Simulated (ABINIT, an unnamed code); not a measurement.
Two runs on NaHO (P4/nmm).

The structure is tetragonal, space group P4/nmm (No. 129). Conventional cell: a = 4.410 Å, b = 4.410 Å, c = 3.215 Å, α = 90.00°, β = 90.00°, γ = 90.00°. Na has 4 O at 2.33 Å nearest. Nearest to H lie 1 O at 0.97 Å. O has 2 H at 0.97 to 2.25 Å and 4 Na at 2.33 Å nearest. Farther neighbours and most contacts between anions are not listed.

```xyz
6
Lattice="4.4103 0.0000 0.0000 0.0000 4.4103 0.0000 0.0000 0.0000 3.2154" Properties=species:S:1:pos:R:3 pbc="T T T"
Na    0.0000    0.0000    0.0000
Na    2.2052    2.2052    0.0000
H     0.0000    2.2052    1.7224
H     2.2052    0.0000    1.4930
O     0.0000    2.2052    0.7564
O     2.2052    0.0000    2.4590
```

The cell and positions are those that the Materials Project relaxed with its own functionals (PBE, PBE+U or r2SCAN), kept fixed.

The first (ABINIT, G0W0 on LDA, norm-conserving files, 2×2×4 mesh, 57 bands, screening to 114.3 eV, Godby-Needs plasmon pole) moved the gap on the mesh from 3.19 eV to 6.17 eV.

Question: What gap does the second give (ABINIT, G0W0 on LDA, norm-conserving files, 2×2×4 mesh, 117 bands, screening to 176.9 eV, Godby-Needs plasmon pole)?

6.23 eV, that is +0.06 eV from the first. More bands and a higher cutoff deepen the correlation part, unequally for the two edges.

In the G0W0 run levels were corrected at 2 k points alone, so a gap called «on the mesh» is the least over those, and an edge elsewhere would be missed.

The 2×2×4 mesh is coarse for this cell, which bears on the long-range parts of exchange and screening.

Measured cost of this study's runs, whether or not they are used above (ABINIT, LDA, NaHO, 6 atoms, cutoff 38 Ha), all on 4 MPI ranks of Arm Neoverse V2, shared host:

| run | k-mesh | bands | screening cutoff | frequencies | wall time |
| --- | --- | --- | --- | --- | --- |
| SCF | 6×6×6 | – | – | – | 33 s |
| states at fixed density | 2×2×4 | 127 | – | – | 41 s |
| screening | 2×2×4 | 57 | 4.2 Ha | plasmon pole | 12 s |
| G0W0 self-energy | 2×2×4 | 57 | 4.2 Ha | plasmon pole | 3.6 s |
| screening | 2×2×4 | 117 | 6.5 Ha | plasmon pole | 31 s |
| G0W0 self-energy | 2×2×4 | 117 | 6.5 Ha | plasmon pole | 12 s |

Each time is that of one step. Some steps read the files of earlier runs, which need not all be listed here.

[Paths, hosts, dates, memory and timing lines, banners, echoed tables and standing remarks are left out of the program output.]

[Logs are printed without paths, hosts, clocks, repeated set-up lines and the standing remarks that a program may print on its own settings, such as how far it seeks lower states.]

[Runs of the session that timed out or met a known fault of the program may be left out.]

[Hosts, paths, dates, database ids (printed as entryN), source tags and the programs' standing remarks are cut or masked in the printed files.]

[G0W0 gaps are taken among the corrected bands and points alone; a level outside them can change the order at an edge.]

[Where the unnamed code stands beside ABINIT at settings called matched, ABINIT's density can come from a denser mesh and the files from another edition; pairs whose starting gaps differed by over 0.03 eV were left out, so agreement reads better than it is.]
